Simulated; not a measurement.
# Charge state +1 of Na_i (void) in CaO (Fm-3m), part 2 of 2

How does the lattice of CaO (Fm-3m) respond to Na_i (void) at charge +1, and which states lie at the filling edge? The model is a cell of 54 host atoms with 1 Na put in.

Plane-wave PAW DFT, r2SCAN; relaxation and single points of a defect supercell at fixed charge in a uniform background.

So far: The starting structure; Relaxing the atoms, r2SCAN.

### 3. Single point on the relaxed structure

Level of this step: plane-wave PAW DFT, r2SCAN; single point of a charged defect supercell on the structure relaxed with r2SCAN; PAW set soft_1.

The relaxed structure is kept and the sampling changed to a 2×2×2 shifted mesh. This run also reports how far each state near the gap is spread.

The sampling is now a 2×2×2 shifted mesh.

qp1.point/input.yaml

```yaml
crystal:
  checkpoint: "../qp1.relax.run"
  host: checkpoint
total_charge: 1
basis:
  ecutwfc: 500
  xc_grid: 2
hamiltonian:
  xc: r2scan
  pseudopotentials: { kind: paw, paw: { folder: soft_1 } }
kpoints:
  mp_grid: { grid: [2, 2, 2], shift: [0.5, 0.5, 0.5] }
scf:
  occupations: { method: fermi_dirac, width: 0.01 }
  max_iter: 60
output:
  forces: true
  eigenvalues: true
  charged_corrections:
    epsilon: 3.85
    static_epsilon: 16.67
    defect_position: [0.083333, 0.75, 0.75]
  eigenstates: { localisation: true }
  populations: true
  band_densities: [{ bands: [v1, v1] }, { bands: [c1, c1] }]
  write_density: true
  write_potential: true
  volumetric_format: npy
  elf: true
checkpoint:
  read: "../qp1.relax.run"
  write: "../qp1.point.run"
  compress: false
  write_wavefunctions: false
  write_every: 100000
```

Command:

```bash
$ dft run input.yaml --threads 4 --pin off --max-ram 7536MiB --backend cpu --events-out ev --progress --plain --runs-dir out
```

Numbers of over 12 decimals in the logs are rounded to 6 here.

Output:

```text
[...]
crystal.checkpoint: the structure is that of <dir>, a `relax` run, at its step 5: its result, under r2scan at a charge of 1 e; 55 atoms read, 0 with a starting moment; crystal.structure_sha256 for this input is
[...]
Crystal: 55 atoms, lattice volume = 744.345 Å³
Basis set: ecut = 500 eV, 18883 PW (Γ), exchange–correlation on 150×150×150 points (8 copies of the dense FFT grid, shifted against one another)
Bands: 275, of which v1, the nominal top of the filled ones, is band 220 counted from 1 (219 counted from 0)
Symmetry: 1 space group operations
[...]
k-points: 4 of 8 (time reversal used)
[...]
Stability of the state it starts from, as read at its close in the unpolarized treatment: not read negative (Ritz values of 1 − χ₀K, real part plus size of imaginary part, from 1.1 to 1.8, by its mixing steps under no symmetry)
[...]
SCF iter   6: F=-66135.771648 eV  HF=-66135.771648 eV  |F-HF|=4.64e-9  |Δ(HF+E_count)|=   7.34e-8  Δρ=1.66e-6  dr2=1.31e-8  dr2_τ=2.30e-9  ethr=2.27e-11  ⟨swp⟩=24.0  Hψ=8591  notcnv=0
SCF 1 converged in 6 iterations: F = -66135.771648 eV  dr2 = 1.31e-8
[...]
SCF converged after 6 iterations
Free energy (F): -66135.771648 eV
[...]
Internal energy: -66135.771648 eV  (E = F + TS)
E sigma→0 (E₀):  -66135.771648 eV
Fermi energy:    9.769312 eV
[...]
--- Forces (eV/Å), atoms counted from 1 ---
  atom   1  Ca    -0.00141072    -0.00064584    -0.00069811
  atom   2  O     -0.00004414     0.00058631     0.00103420
  [... 2 atoms left out ...]
  atom   5  Ca    -0.01351406     0.01123395    -0.01322962
  [... 6 atoms left out ...]
  atom  12  O     -0.00957509     0.00757141    -0.00944157
  atom  13  Ca    -0.01101103    -0.01303829     0.01035211
  [... 2 atoms left out ...]
  atom  16  O     -0.01119469    -0.01220392     0.01073233
  atom  17  Ca     0.01465972     0.01367077     0.01440652
  atom  18  O      0.00417799     0.00305076     0.00420820
  [... 16 atoms left out ...]
  atom  35  Ca     0.00961117    -0.01277986    -0.01055904
  [... 13 atoms left out ...]
  atom  49  Ca    -0.00307531     0.00262188     0.00108094
  [... 4 atoms left out ...]
  atom  54  O      0.01411892    -0.01557344    -0.01459911
  atom  55  Na     0.00332989     0.01546000     0.01109366
  max |Σ_I F_I| component: 3.05e-2 eV/Å
--- Charged-cell corrections in eV (Makov–Payne, q = +1.000 e, ε = 3.850 of the electrons, 16.670 with the ions) ---
[...]
E_corr1          = +0.595995  (monopole, q²α_M/2εL)
  F Makov-Payne    = n/a  (the rows are of the electrons' constant alone; dft place-levels tells what screens the charge)
[...]
--- Band table (eV) ---
[...]
[... further k-points left out ...]
--- Löwdin populations: 55 sites ---
  site symbol       q [e]
     0     Ca      8.3337
     1      O      7.3636
  [... 2 atoms left out ...]
     4     Ca      8.3157
  [... 6 atoms left out ...]
    11      O      7.3667
    12     Ca      8.3157
  [... 2 atoms left out ...]
    15      O      7.3668
    16     Ca      8.3155
    17      O      7.3667
  [... 16 atoms left out ...]
    34     Ca      8.3157
  [... 13 atoms left out ...]
    48     Ca      8.3337
  [... 4 atoms left out ...]
    53      O      7.3668
    54     Na      8.2569
  spilling = 0.018097 (of n_electrons = 440.000000)
--- Band densities, each state counted as filled ---
  window                                       electrons  max residual (eV)  cut levels
  bands: [v1, v1]                               2.000000             2.7e-9           1
  bands: [c1, c1]                               2.000000             7.1e-5           1
```

Wall time 1.7 min (4 threads of Arm Neoverse V1, shared host); peak memory 4.8 GiB; 6.6 min of CPU time.

The column dr2 measures how far the density is from self-consistency, as an energy; F and HF (Harris–Foulkes) agree once it is small.

Under r2SCAN at a 2×2×2 shifted mesh the largest force component on this structure is 0.02 eV/Å.

States next to the filling edge at the first k-point, on the run's own zero (eigenstates.tsv). The participation number counts the atoms that a state is spread over, of 55; bands count from 0.

| spin | band | energy (eV) | occupation | participation | largest share on | share |
| --- | --- | --- | --- | --- | --- | --- |
| both | 214 | 7.208 | 2.00 | 19.5 | O22 | 0.09 |
| both | 215 | 7.243 | 2.00 | 18.9 | O46 | 0.12 |
| both | 216 | 7.243 | 2.00 | 18.9 | O46 | 0.12 |
| both | 217 | 7.345 | 2.00 | 28.1 | O46 | 0.06 |
| both | 218 | 7.490 | 2.00 | 28.2 | O46 | 0.06 |
| both | 219 | 7.490 | 2.00 | 28.2 | O46 | 0.06 |
| both | 220 | 12.269 | 0.00 | 45.7 | Ca5 | 0.04 |
| both | 221 | 12.269 | 0.00 | 45.7 | Ca35 | 0.03 |
| both | 222 | 12.334 | 0.00 | 44.6 | Ca11 | 0.04 |
| both | 223 | 12.722 | 0.00 | 44.0 | Ca5 | 0.04 |
| both | 224 | 12.722 | 0.00 | 44.0 | Ca35 | 0.04 |

Under r2SCAN at the first k-point of a 2×2×2 shifted mesh, the highest filled state is spread over 28 of 55 atoms, and the lowest empty one, 4.78 eV above it, is spread over 46 of 55 atoms.

Löwdin populations of the atoms near the centre, and their excess over far atoms of the same element, which can also hold differences between inequivalent host sites (the log counts sites from 0):

| atom | distance from the centre (Å) | electrons | excess |
| --- | --- | --- | --- |
| Na55 | 0.00 | 8.257 | - |
| O54 | 2.10 | 7.367 | 0.003 |
| O12 | 2.10 | 7.367 | 0.003 |
| O16 | 2.11 | 7.367 | 0.003 |
| O18 | 2.11 | 7.367 | 0.003 |
| Ca13 | 2.35 | 8.316 | -0.018 |
| Ca17 | 2.35 | 8.315 | -0.018 |
| Ca35 | 2.35 | 8.316 | -0.018 |

Smooth density of the highest filled band in the ac plane at fractional y = 0.750, through the centre, with atoms of Na within 0.45 Å of it.

Ten steps, logarithmic in the rise over the least value, from '0' (0.00 × 1e-2 Å⁻³) to '9' (2.16 × 1e-2 Å⁻³), each cell a mean:
```
12345431232345542123134543100
12467763121357876311135776421
11357886410147998641014788742
11135888531014799863102478864
22212577642001368864200136764
21321245532000135654200003444
10121123321000002332100000122
00121111111112110221012210011
12344431012234432122234442111
12356654101245665211135665311
00257886410125787531014677531
10025887531002578742001467753
20001577641000257653100036664
20000145531000024543100003454
10000002221000001221000000122
11233211221123210121012210012
22456531232345543122134443112
22578864221257886321135676421
01368997420147999641014688642
10136998641014799853101368763
20002578642000368764100025654
20000246542000025553100002443
10000012321000001232100000122
11222101221123211121012210012
```
Columns run along a (10.2 Å), rows up along c (10.2 Å). Atoms in or near the plane, at fractional coordinates: Na at (0.08, 0.75).

Smooth density of the lowest empty band in the ac plane at fractional y = 0.750, through the centre, with atoms of Na within 0.45 Å of it.

Ten steps, logarithmic in the rise over the least value, from '_' (0.02 × 1e-2 Å⁻³) to '@' (1.03 × 1e-2 Å⁻³), each cell a mean:
```
%%++==++++****##%%@@%%**++++++++**%%@@%%##****++++====%%@@
##++....--==--..++%%##==::--==--::--##%%**::::----::__==##
****==::::--::::==####**--::----::::++####++--::::::::--++
====------------++**####**==--------++**####++==--------==
..----::----::::==**######**++--::--++**######**==::::----
::==**++..----__::++########**++::::++**########++::__----
==--++++::==++++--++####%%######**==**####%%%%####++--==++
**++--....==**##%%%%%%##########%%%%%%%%%%############%%%%
%%**==----==++**%%@@@@%%**********%%@@@@##********##%%@@@@
%%++::::--------++%%@@##========::--##@@##----========##@@
##++::__::--::__..++####++::::--::::++##%%**--::--::..++##
####**==----::--==++######++==----==++######**====----++##
######**++==::--++**##%%%%##**==::==++**######**++----++**
##%%%%####**==__==**##%%%%%%##**--::++##########**++..==**
##%%########**====####%%%%%%%%####==**##############**==**
%%############%%%%%%%%########%%%%%%%%%%%%##########%%%%%%
@@##**++++++++##%%@@%%************%%@@@@##**********##%%@@
%%**::--==--::..**%%%%==..--==--::--##%%##--::====--::++%%
%%##++::::--::::==####**--..::::::::**%%%%**--::----::--**
####**++==------==**####**==----::==++##%%##**++==----==**
########++==::--++**######**++--..--++####%%####++--::++**
####%%####**==__==**########**++::::++####%%%%%%##**--==**
############**++++##############**==**####%%%%%%########%%
%%##**########%%%%%%%%####**######%%%%%%%%##########%%@@@@
```
Columns run along a (10.2 Å), rows up along c (10.2 Å). Atoms in or near the plane, at fractional coordinates: Na at (0.08, 0.75).

Electrostatic potential energy in the ac plane at fractional y = 0.750, through the centre, with atoms of Na within 0.45 Å of it. With pseudopotentials it is smooth inside the atoms' cores, unlike the true potential.

Ten even steps from '0' (-16 eV) to '9' (12 eV), each cell a mean:
```
47899984002699997200479999742
67899997422689999631379999976
77899789876789879976679978998
65689779998899867999889987998
30038999999999999999999999998
30003899999999998899999999998
61000677778999987667899988777
66423676546799985213689987545
57888887412589997200479997522
47899998642479998632379998742
67899789976678778976679977876
88999779998889867999889976898
99999999999999998999999998999
99999998999999998899999999889
89999876678999987667899998666
57999863126899985213789997411
15899984002699997200479998610
25799997422689999631379999852
66898789866789879976679977987
88999779998899867999889976899
99999999999999999999999998899
99999998999999998899999998788
78999876678999987667899987545
57999863125899985213789997422
```
Columns run along a (10.2 Å; values clipped at the 3rd and 97th percentile), rows up along c (10.2 Å). Atoms in or near the plane, at fractional coordinates: Na at (0.08, 0.75).

From the caveats of place-levels on the r2SCAN run of this state at a 2×2×2 shifted mesh, each cut to its opening words:

- charge +1: how wide its charge is, is not read beside other atoms or cores, and a band state would take no correction

### 4. Outcome

```yaml
charge: +1
total_moment: none, the run has no spin polarisation
energy_gained_in_the_first_finished_relaxation_of_this_state_as_set_up: 3.09 eV, from the start as set up
largest_displacement_from_the_places_given_at_the_start: 0.28 Å
neighbours_of_na55: O 2.10, O 2.10, O 2.10, O 2.11, Ca 2.35, Ca 2.35, Ca 2.35, Ca 2.35 Å
highest_filled_state_at_the_first_k_point: spread over 28 of 55 atoms
lowest_empty_state_at_the_first_k_point: 4.78 eV above it, spread over 46 of 55 atoms
```

At charge +1 the cell relaxes by 3.09 eV from its start (a figure that depends in part on that start) in its first finished relaxation; after the last one (r2SCAN) atoms stand up to 0.28 Å from the places given at the start; at the first k-point the highest filled state is spread over 28 of 55 atoms and the lowest empty one lies 4.78 eV above it. place-levels (r2SCAN) holds charge +1 at 0 μB, and puts (+1/0) at 4.23 eV (with band filling) above the valence top, with a gap of 4.20 eV. The energy fell by 3.092 eV from the randomly displaced start; against the sites as typed, Ca17 ends farthest off, by 0.28 Å, once the mean shift is taken out. Against a neutral run at the same places, place-levels reads the difference in charge as wide (3.46 Å where it is widest against the cell, wide from 1.44 Å); the carrier so read can be that of either run. Limits: r2SCAN makes the gap too small and tends to spread out bound carriers.

[Logs are printed without paths, hosts, clocks, repeated set-up lines and the standing remarks that a program may print on its own settings, such as how far it seeks lower states.]

[Hosts, paths, dates, database ids (printed as entryN), source tags and the programs' standing remarks are cut or masked in the printed files.]

[A defect's name tells the site on which it was built; relaxed atoms can leave that site.]

[For some hosts the program warned that the k-mesh of the response run may be too coarse for force constants and the static dielectric constant; such warnings are not shown here.]
